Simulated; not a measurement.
# A scaling study of G0W0 on LuHO2 (Pmn2_1)

How does the cost of G0W0 grow with the cell? The test case is LuHO2 (Pmn2_1).

Program: an electronic-structure code. Level of theory: G0W0 on r2SCAN, plane waves, PAW. Results are calculated unless marked as measured.

In doubt: one-shot GW on d or f shells is unsure, so the values of those runs are not to be relied on.

### 1. Set-up

The structure is orthorhombic, space group Pmn2_1 (No. 31). The conventional cell has a = 3.359 Å, b = 4.729 Å, c = 5.306 Å, α = 90.00°, β = 90.00°, γ = 90.00°. Lu has 6 O at 2.13 to 2.31 Å and 4 H at 2.57 to 2.81 Å nearest. Nearest to H lie 4 O at 1.01 to 2.83 Å and 4 Lu at 2.57 to 2.81 Å. Nearest to O lie 1 H at 1.01 Å and 3 Lu at 2.29 to 2.31 Å. O has 1 H at 1.65 Å and 3 Lu at 2.13 to 2.15 Å nearest. Farther neighbours and most contacts between anions are not listed.

Coordinates:

```cif
data_structure
_symmetry_space_group_name_H-M 'P 1'
_symmetry_Int_Tables_number 1
_cell_length_a 3.3585
_cell_length_b 4.7291
_cell_length_c 5.3065
_cell_angle_alpha 90.000
_cell_angle_beta 90.000
_cell_angle_gamma 90.000
_cell_volume 84.28
loop_
_atom_site_label
_atom_site_type_symbol
_atom_site_fract_x
_atom_site_fract_y
_atom_site_fract_z
_atom_site_occupancy
Lu1 Lu 0.00000 0.72145 0.98413 1
Lu2 Lu 0.50000 0.27855 0.48413 1
H3 H 0.50000 0.18768 0.96171 1
H4 H 0.00000 0.81232 0.46171 1
O5 O 0.50000 0.01517 0.85082 1
O6 O 0.00000 0.51551 0.62612 1
O7 O 0.00000 0.98483 0.35082 1
O8 O 0.50000 0.48449 0.12612 1
```

The cell and positions are those that the Materials Project relaxed with its own functionals (PBE, PBE+U or r2SCAN), kept fixed. Spin-orbit coupling is left out unless a step names it. The default PAW set here is soft_2. Its files were made with PBE.

### 2. 8 atoms (1×1×1 cells), 4×2×2 mesh

Now the one-shot GW correction: screening in the RPA, then the self-energy of the levels asked for.

input.yaml

```yaml
crystal:
  lattice:
    - [3.35851049, 0.0, 0.0]
    - [0.0, 4.72908572, 0.0]
    - [0.0, 0.0, 5.30649841]
  atoms:
    - { symbol: Lu, position: [0.0, 0.72145105, 0.9841286] }
    - { symbol: Lu, position: [0.5, 0.27854895, 0.4841286] }
    - { symbol: H, position: [0.5, 0.1876832, 0.96171135] }
    - { symbol: H, position: [0.0, 0.8123168, 0.46171135] }
    - { symbol: O, position: [0.5, 0.01517027, 0.85081682] }
    - { symbol: O, position: [0.0, 0.51551405, 0.62611824] }
    - { symbol: O, position: [0.0, 0.98482973, 0.35081682] }
    - { symbol: O, position: [0.5, 0.48448595, 0.12611824] }
kpoints:
  mp_grid: { grid: [4, 2, 2] }
hamiltonian:
  xc: r2scan
scf:
  occupations: { method: fixed }
gw:
  n_empty_bands: 88
  ecut_chi: 60.0
  qp_bands: [v1, c1]
  qp_kpoints: band_edges
  screening: { model: contour_deformation }
```

Command:

```bash
$ dft run input.yaml --threads 16 --pin off --max-ram 36864MiB --backend cpu --events-out ev --progress --plain --runs-dir out
```

Numbers of over 12 decimals in the logs are rounded to 6 here.

Log:

```text
Engine: dft, aarch64-unknown-linux-gnu
Pseudopotentials: kind: paw
Pseudopotential: Lu, paw, valence charge 25, recommended cutoff 500 eV (meta_gga), Lu.paw
Pseudopotential: H, paw, valence charge 1, recommended cutoff 500 eV (meta_gga), H.paw
Pseudopotential: O, paw, valence charge 6, recommended cutoff 500 eV (meta_gga), O.paw
Functional definition: r2SCAN
  parameter k0 = 0.174
  parameter k1 = 0.065
  parameter a1 = 4.9479
  exchange = r2scan_x(k0 = k0, k1 = k1, a1 = a1)
  correlation = r2scan_c
Crystal: 8 atoms, lattice volume = 84.281 Å³
Basis set: ecut = 500 eV, 2139 PW (Γ), exchange–correlation on 100×144×160 points (64 copies of the dense FFT grid, shifted against one another)
Bands: 46, of which v1, the nominal top of the filled ones, is band 38 counted from 1 (37 counted from 0)
Symmetry: 4 space group operations
Space group: Pmn21 (ITA 31), of the structure as read, at distance tolerance 4.4e-5 Å
k-points: 12 of 16
Non-local potential: Lu, projectors of the file, l = 0: 3, l = 1: 2, l = 2: 2, l = 3: 3
Non-local potential: H, projectors of the file, l = 0: 2, l = 1: 1
Non-local potential: O, projectors of the file, l = 0: 2, l = 1: 2, l = 2: 1
PAW form: soft (Blöchl's): semilocal exchange-correlation on the pseudo side does not see the compensation charge
PAW frozen core: Lu, regenerated for the run's functional (the file was generated under x = pbe(κ = 0.804, μ = 0.219515), c = pbe(β = 0.066725))
PAW frozen core: O, regenerated for the run's functional (the file was generated under x = pbe(κ = 0.804, μ = 0.219515), c = pbe(β = 0.066725))
PAW one-centre angular grid: Lu, 974 points (default); XC on 160 Gauss nodes
PAW one-centre angular grid: H, 302 points (default); XC on 160 Gauss nodes
PAW one-centre angular grid: O, 302 points (default); XC on 160 Gauss nodes
Initial density: superposition of atomic densities (neutral atoms: chi_scale 0, normalization atom), corrected by the library's trained network
Initial wavefunctions: pseudopotential atomic-orbital guess
Functional: x = r2scan, c = r2scan; τ floored in thin density (d = 2e-4 eV/Å³)
SCF iter   1: F=—  HF=-31805.691361 eV  |F-HF|=—  |Δ(HF+E_count)|=         —  Δρ=9.71e-3  dr2=5.22e-2  dr2_τ=3.73e-1  ethr=1.77e-3  ⟨swp⟩=4.3  Hψ=1874  notcnv=0  defer=67
preconditioner: auto → Resta (q_TF=auto, 2.682 Å⁻¹)  ε∞=5.8  [insulator: Δε(μ)=5.250 eV  Ē_g=15.709 eV  n_scr=30 (ndim 8)  ℏωp=34.3 eV  f_vac=0.073  ε∞_Penn≈5.8]
SCF iter   2: F=—  HF=-31805.751110 eV  |F-HF|=—  |Δ(HF+E_count)|=   5.97e-2  Δρ=6.77e-3  dr2=2.26e-2  dr2_τ=6.68e-3  ethr=6.86e-5  ⟨swp⟩=3.4  Hψ=1332  notcnv=0  defer=72
SCF iter   3: F=—  HF=-31805.730657 eV  |F-HF|=—  |Δ(HF+E_count)|=   2.05e-2  Δρ=3.97e-3  dr2=6.56e-3  dr2_τ=6.87e-4  ethr=2.97e-5  ⟨swp⟩=3.0  Hψ=1017  notcnv=0  defer=72
SCF iter   4: F=—  HF=-31805.731382 eV  |F-HF|=—  |Δ(HF+E_count)|=   7.25e-4  Δρ=7.55e-4  dr2=3.92e-4  dr2_τ=9.00e-5  ethr=8.63e-6  ⟨swp⟩=3.9  Hψ=1135  notcnv=0  defer=72
SCF iter   5: F=—  HF=-31805.731374 eV  |F-HF|=—  |Δ(HF+E_count)|=   7.92e-6  Δρ=3.03e-4  dr2=4.36e-5  dr2_τ=1.42e-5  ethr=5.16e-7  ⟨swp⟩=2.4  Hψ=898  notcnv=0  defer=72
SCF iter   6: F=—  HF=-31805.731379 eV  |F-HF|=—  |Δ(HF+E_count)|=   4.98e-6  Δρ=1.06e-4  dr2=7.57e-6  dr2_τ=7.68e-7  ethr=5.74e-8  ⟨swp⟩=2.0  Hψ=850  notcnv=0  defer=38
SCF iter   7: F=—  HF=-31805.731383 eV  |F-HF|=—  |Δ(HF+E_count)|=   3.77e-6  Δρ=2.78e-5  dr2=7.78e-7  dr2_τ=6.72e-8  ethr=9.96e-9  ⟨swp⟩=2.0  Hψ=968  notcnv=0  defer=38
SCF iter   8: F=—  HF=-31805.731383 eV  |F-HF|=—  |Δ(HF+E_count)|=   2.32e-8  Δρ=9.64e-6  dr2=1.04e-7  dr2_τ=4.90e-9  ethr=1.02e-9  ⟨swp⟩=2.0  Hψ=872  notcnv=0  defer=38
SCF iter   9: F=-31805.731383 eV  HF=-31805.731383 eV  |F-HF|=1.29e-8  |Δ(HF+E_count)|=   1.05e-9  Δρ=5.15e-6  dr2=2.03e-8  dr2_τ=2.24e-9  ethr=1.32e-10  ⟨swp⟩=9.5  Hψ=2140  notcnv=0
SCF 1 converged in 9 iterations: F = -31805.731383 eV  dr2 = 2.03e-8
[...]
NSCF: frozen V_eff on 12 k-points
G₀W₀ screening: q 1/12
[... further progress lines ...]
SCF converged after 9 iterations
Free energy (F): -31805.731383 eV
Harris-Foulkes:  -31805.731383 eV  (|F-HF|=1.29e-8)
Internal energy: -31805.731383 eV  (E = F + TS)
E sigma→0 (E₀):  -31805.731383 eV
Fermi energy:    9.690819 eV
--- Per-component energies (eV) ---
  E_band       = -24.949935
  E_kinetic    = 1581.430008
  E_local      = -15119.989202  (includes V_loc(G=0)·N_el)
  E_nonlocal   = 1335.711268
  E_hartree    = 6292.244129
  E_xc         = -746.207256
  E_vxc        = -1041.158056  (∫ρ·V_xc dr)
  E_paw        = -15410.464797  (= ΣΔE_a)
  E_vpaw       = 573.266225  (= ΣTr[D̂ρ^β])
  E_aug_tail   = 0.003237  (compensation charges beyond the density's cutoff)
  E_vtau       = 61.296568  (kinetic-family band-sum trace: ∫τ·v_τ [+ j·A + Jᵃ·Aᵃ] dr)
  E_ewald      = -9739.686053
  E_core_change = 1.227282  (= ΣΔE_core)
  E_smearing   = -0.000000  (= −TS)
  E_closure    = 0.000000  (closes the sum)
  Σ components = -31805.731383   (vs F -31805.731383, Δ=0.00e0)
--- Band table (eV; the first three rows and the last of 12) ---
  k-point 0: bands = [... 34 lower, 8.9502, 9.4502, 9.4914, 9.6908, 14.7434, 15.3278, 16.7790, 17.3796, ... 4 higher]
  k-point 1: bands = [... 34 lower, 9.0374, 9.0374, 9.0568, 9.0568, 15.7465, 15.7465, 17.3143, 17.3143, ... 4 higher]
  k-point 2: bands = [... 34 lower, 8.8205, 9.2246, 9.2805, 9.4293, 16.1217, 16.6182, 17.5813, 17.6706, ... 4 higher]
  k-point 11: bands = [... 34 lower, 8.8944, 8.8944, 9.1418, 9.1418, 16.5887, 16.5887, 17.0719, 17.0719, ... 4 higher]
--- G₀W₀: contour deformation, 5 samples at zero and on the imaginary axis and 1 off it, 16 q-points, 88 empty bands' worth ---
  eigenvalues of the whole cell's RPA ε∞ on this k-mesh (on a slab, of 1 + 4πα/V) = 3.2996, 3.3916, 3.4619; static W/v taken at q = 0 is 0.296866
  gw.qp_kpoints: band_edges: 12 of 12 stored k-points solved, in 2 passes; an edge of the gap read off the rows below is read off those points alone
    ik  band        ε_KS         Σx   Σc(E_QP)       V_xc       Z   E_QP_lin       E_QP  E_QP is
     0    38      9.6908   -44.5637     6.0179   -36.6579  0.7919     7.7634     7.8029  root
     0    39     14.7434    -7.5943    -3.7559   -12.1489  0.8547    15.5462    15.5421  root
     1    38      9.0568   -51.7468     6.7679   -42.3392  0.7868     6.3262     6.4170  root
     1    39     15.7465    -8.9642    -3.8199   -13.9973  0.8452    16.9707    16.9596  root
     2    38      9.4293   -36.8421     5.4153   -30.1460  0.7891     8.1307     8.1485  root
     2    39     16.1217    -9.2132    -4.0170   -14.5406  0.8432    17.4457    17.4320  root
     3    38      9.4400   -47.8762     6.3561   -39.2868  0.7916     7.1481     7.2067  root
     3    39     16.1088    -9.5858    -4.0019   -15.0065  0.8425    17.5437    17.5275  root
     4    38      9.3848   -47.4366     6.3083   -38.9249  0.7905     7.1240     7.1813  root
     4    39     16.1853    -9.0013    -3.7265   -13.8887  0.8432    17.3565    17.3462  root
     5    38      9.2273   -45.3599     6.1704   -37.1438  0.7881     7.1315     7.1816  root
     5    39     16.2750    -9.2548    -4.0025   -14.5989  0.8419    17.6312    17.6165  root
     6    38      9.4206   -38.8238     5.5863   -31.7842  0.7892     7.9441     7.9674  root
     6    39     16.6602   -10.1090    -3.9302   -15.4671  0.8394    18.1049    18.0881  root
[...]
9    39     15.5537    -8.2333    -3.9735   -13.4189  0.8480    16.7768    16.7658  root
    10    38      9.1945   -44.7662     6.0863   -36.6759  0.7891     7.1432     7.1905  root
    10    39     16.4128    -9.9460    -3.9173   -15.3254  0.8401    17.8919    17.8748  root
    11    38      9.1418   -44.0465     6.0882   -35.9912  0.7874     7.1282     7.1747  root
    11    39     16.5887    -9.8456    -4.0365   -15.3260  0.8385    18.0502    18.0327  root
```

Elapsed: 8.1 s, on 16 threads of Arm Neoverse V1, shared host; peak memory 1.4 GiB.

The column dr2 measures how far the density is from self-consistency, as an energy; F and HF (Harris–Foulkes) agree once it is small.

This step gave:

- bands summed: 126
- RPA ε∞ on this mesh (eigenvalues): 3.300, 3.392, 3.462
- plane waves in the screening matrix: 79
- q-points in the mesh: 16
- G0W0 gap on the mesh: 7.394 eV
- k of the valence top: 0, -0.5, 0
- k of the conduction bottom: 0, 0, 0
- starting gap on the mesh: 5.053 eV
- Z at the valence top: 0.7891
- Z at the conduction bottom: 0.8547
- least direct G0W0 gap on the computed points: 7.739 eV

The gap on the mesh goes from 5.05 eV to 7.39 eV, a correction of +2.34 eV, though a band edge has moved to another state.

### 3. No symmetry, 4×2×2 mesh

Changes to input.yaml since step 2:

```diff
@@ -14,2 +14,3 @@
     - { symbol: O, position: [0.5, 0.48448595, 0.12611824] }
+  symmetry: { detect: false }
 kpoints:
```

Log:

```text
[...]
Crystal: 8 atoms, lattice volume = 84.281 Å³
Basis set: ecut = 500 eV, 2139 PW (Γ), exchange–correlation on 100×144×160 points (64 copies of the dense FFT grid, shifted against one another)
Bands: 46, of which v1, the nominal top of the filled ones, is band 38 counted from 1 (37 counted from 0)
Symmetry: 1 space group operations
k-points: 12 of 16 (time reversal used)
[...]
3    39     16.1088    -9.5859    -4.0019   -15.0065  0.8425    17.5436    17.5275  root
[...]
10    38      9.1945   -44.7656     6.0863   -36.6754  0.7891     7.1433     7.1906  root
    10    39     16.4128    -9.9460    -3.9173   -15.3254  0.8401    17.8919    17.8748  root
    11    38      9.1418   -44.0458     6.0881   -35.9907  0.7874     7.1283     7.1748  root
    11    39     16.5887    -9.8456    -4.0365   -15.3260  0.8385    18.0502    18.0326  root
[key lines of the parts left out:]
SCF converged after 10 iterations
Free energy (F): -31805.731383 eV
Fermi energy:    9.690853 eV
```

The job ended after 8 s (16 threads; peak memory 1.4 GiB).

Numbers from this step:

* bands summed: 126
* RPA ε∞ on this mesh (eigenvalues): 3.300, 3.392, 3.462
* plane waves in the screening matrix: 79
* G0W0 gap on the mesh: 7.393 eV
* k of the valence top: 0, -0.5, 0
* k of the conduction bottom: 0, 0, 0
* starting gap on the mesh: 5.053 eV
* least direct G0W0 gap on the computed points: 7.739 eV

Against the run with 4×2×2 mesh, 88 empty bands, screening to 60 eV, the gap moves by −0.0001 eV.

### 4. 1 thread, 4×2×2 mesh

Changes to input.yaml since step 3:

```diff
@@ -14,3 +14,2 @@
     - { symbol: O, position: [0.5, 0.48448595, 0.12611824] }
-  symmetry: { detect: false }
 kpoints:
```

Command:

```bash
$ dft run input.yaml --threads 1 --pin off --max-ram 36864MiB --backend cpu --events-out ev --progress --plain --runs-dir out
```

Log:

```text
[...]
Crystal: 8 atoms, lattice volume = 84.281 Å³
Basis set: ecut = 500 eV, 2139 PW (Γ), exchange–correlation on 100×144×160 points (64 copies of the dense FFT grid, shifted against one another)
Bands: 46, of which v1, the nominal top of the filled ones, is band 38 counted from 1 (37 counted from 0)
Symmetry: 4 space group operations
[...]
k-points: 12 of 16
[...]
3    39     16.1088    -9.5858    -4.0019   -15.0065  0.8425    17.5437    17.5275  root
[...]
10    38      9.1945   -44.7662     6.0863   -36.6759  0.7891     7.1432     7.1905  root
    10    39     16.4128    -9.9460    -3.9173   -15.3254  0.8401    17.8919    17.8748  root
    11    38      9.1418   -44.0465     6.0882   -35.9912  0.7874     7.1282     7.1747  root
    11    39     16.5887    -9.8456    -4.0365   -15.3260  0.8385    18.0502    18.0327  root
[key lines of the parts left out:]
SCF converged after 9 iterations
Free energy (F): -31805.731383 eV
Fermi energy:    9.690819 eV
```

Elapsed: 67 s, on 1 thread; peak memory 0.5 GiB.

Numbers from this step:

```
bands summed                                 : 126
RPA ε∞ on this mesh (eigenvalues)            : 3.300, 3.392, 3.462
plane waves in the screening matrix          : 79
G0W0 gap on the mesh                         : 7.394 eV
k of the valence top                         : 0, -0.5, 0
k of the conduction bottom                   : 0, 0, 0
starting gap on the mesh                     : 5.053 eV
least direct G0W0 gap on the computed points : 7.739 eV
```

Against the run with 4×2×2 mesh, 88 empty bands, screening to 60 eV, the gap moves by +0.000 eV.

### 5. 2 threads, 4×2×2 mesh

input.yaml is that of step 4.

Command:

```bash
$ dft run input.yaml --threads 2 --pin off --max-ram 36864MiB --backend cpu --events-out ev --progress --plain --runs-dir out
```

Log:

```text
[...]
Crystal: 8 atoms, lattice volume = 84.281 Å³
Basis set: ecut = 500 eV, 2139 PW (Γ), exchange–correlation on 100×144×160 points (64 copies of the dense FFT grid, shifted against one another)
Bands: 46, of which v1, the nominal top of the filled ones, is band 38 counted from 1 (37 counted from 0)
Symmetry: 4 space group operations
[...]
k-points: 12 of 16
[...]
3    39     16.1088    -9.5858    -4.0019   -15.0065  0.8425    17.5437    17.5275  root
[...]
10    38      9.1945   -44.7662     6.0863   -36.6759  0.7891     7.1432     7.1905  root
    10    39     16.4128    -9.9460    -3.9173   -15.3254  0.8401    17.8919    17.8748  root
    11    38      9.1418   -44.0465     6.0882   -35.9912  0.7874     7.1282     7.1747  root
    11    39     16.5887    -9.8456    -4.0365   -15.3260  0.8385    18.0502    18.0327  root
[key lines of the parts left out:]
SCF converged after 9 iterations
Free energy (F): -31805.731383 eV
Fermi energy:    9.690819 eV
```

Wall time 35 s (2 threads); peak memory 0.58 GiB; 68 s of CPU time.

This step gave:

- bands summed: 126
- RPA ε∞ on this mesh (eigenvalues): 3.300, 3.392, 3.462
- plane waves in the screening matrix: 79
- G0W0 gap on the mesh: 7.394 eV
- k of the valence top: 0, -0.5, 0
- k of the conduction bottom: 0, 0, 0
- starting gap on the mesh: 5.053 eV
- least direct G0W0 gap on the computed points: 7.739 eV

Against the run with 4×2×2 mesh, 88 empty bands, screening to 60 eV, the gap moves by +0.000 eV.

### 6. 4 threads, 4×2×2 mesh

input.yaml is that of step 5.

Command:

```bash
$ dft run input.yaml --threads 4 --pin off --max-ram 36864MiB --backend cpu --events-out ev --progress --plain --runs-dir out
```

Log:

```text
[...]
Crystal: 8 atoms, lattice volume = 84.281 Å³
Basis set: ecut = 500 eV, 2139 PW (Γ), exchange–correlation on 100×144×160 points (64 copies of the dense FFT grid, shifted against one another)
Bands: 46, of which v1, the nominal top of the filled ones, is band 38 counted from 1 (37 counted from 0)
Symmetry: 4 space group operations
[...]
k-points: 12 of 16
[...]
3    39     16.1088    -9.5858    -4.0019   -15.0065  0.8425    17.5437    17.5275  root
[...]
10    38      9.1945   -44.7662     6.0863   -36.6759  0.7891     7.1432     7.1905  root
    10    39     16.4128    -9.9460    -3.9173   -15.3254  0.8401    17.8919    17.8748  root
    11    38      9.1418   -44.0465     6.0882   -35.9912  0.7874     7.1282     7.1747  root
    11    39     16.5887    -9.8456    -4.0365   -15.3260  0.8385    18.0502    18.0327  root
[key lines of the parts left out:]
SCF converged after 9 iterations
Free energy (F): -31805.731383 eV
Fermi energy:    9.690819 eV
```

The job ended after 19 s (4 threads; peak memory 0.75 GiB; 69 s of CPU time).

(Unchanged from step 4.)

Against the run with 4×2×2 mesh, 88 empty bands, screening to 60 eV, the gap moves by +0.000 eV.

### 7. 8 threads, 4×2×2 mesh

input.yaml is that of step 6.

Command:

```bash
$ dft run input.yaml --threads 8 --pin off --max-ram 36864MiB --backend cpu --events-out ev --progress --plain --runs-dir out
```

Log:

```text
[...]
Crystal: 8 atoms, lattice volume = 84.281 Å³
Basis set: ecut = 500 eV, 2139 PW (Γ), exchange–correlation on 100×144×160 points (64 copies of the dense FFT grid, shifted against one another)
Bands: 46, of which v1, the nominal top of the filled ones, is band 38 counted from 1 (37 counted from 0)
Symmetry: 4 space group operations
[...]
k-points: 12 of 16
[...]
3    39     16.1088    -9.5858    -4.0019   -15.0065  0.8425    17.5437    17.5275  root
[...]
10    38      9.1945   -44.7662     6.0863   -36.6759  0.7891     7.1432     7.1905  root
    10    39     16.4128    -9.9460    -3.9173   -15.3254  0.8401    17.8919    17.8748  root
    11    38      9.1418   -44.0465     6.0882   -35.9912  0.7874     7.1282     7.1747  root
    11    39     16.5887    -9.8456    -4.0365   -15.3260  0.8385    18.0502    18.0327  root
[key lines of the parts left out:]
SCF converged after 9 iterations
Free energy (F): -31805.731383 eV
Fermi energy:    9.690819 eV
```

Elapsed: 11 s, on 8 threads; peak memory 1.1 GiB.

(Unchanged from step 4.)

Against the run with 4×2×2 mesh, 88 empty bands, screening to 60 eV, the gap moves by +0.000 eV.

(Part 1 of 2 ends here.)

[Paths, hosts, dates, memory and timing lines, banners, echoed tables and standing remarks are left out of the program output.]

[Logs are printed without paths, hosts, clocks, repeated set-up lines and the standing remarks that a program may print on its own settings, such as how far it seeks lower states.]

[Runs of the session that timed out or met a known fault of the program may be left out.]

[Cells called generated may have been cut or substituted from an entry of the Crystallography Open Database or the Materials Project.]

[Hosts, paths, dates, database ids (printed as entryN), source tags and the programs' standing remarks are cut or masked in the printed files.]
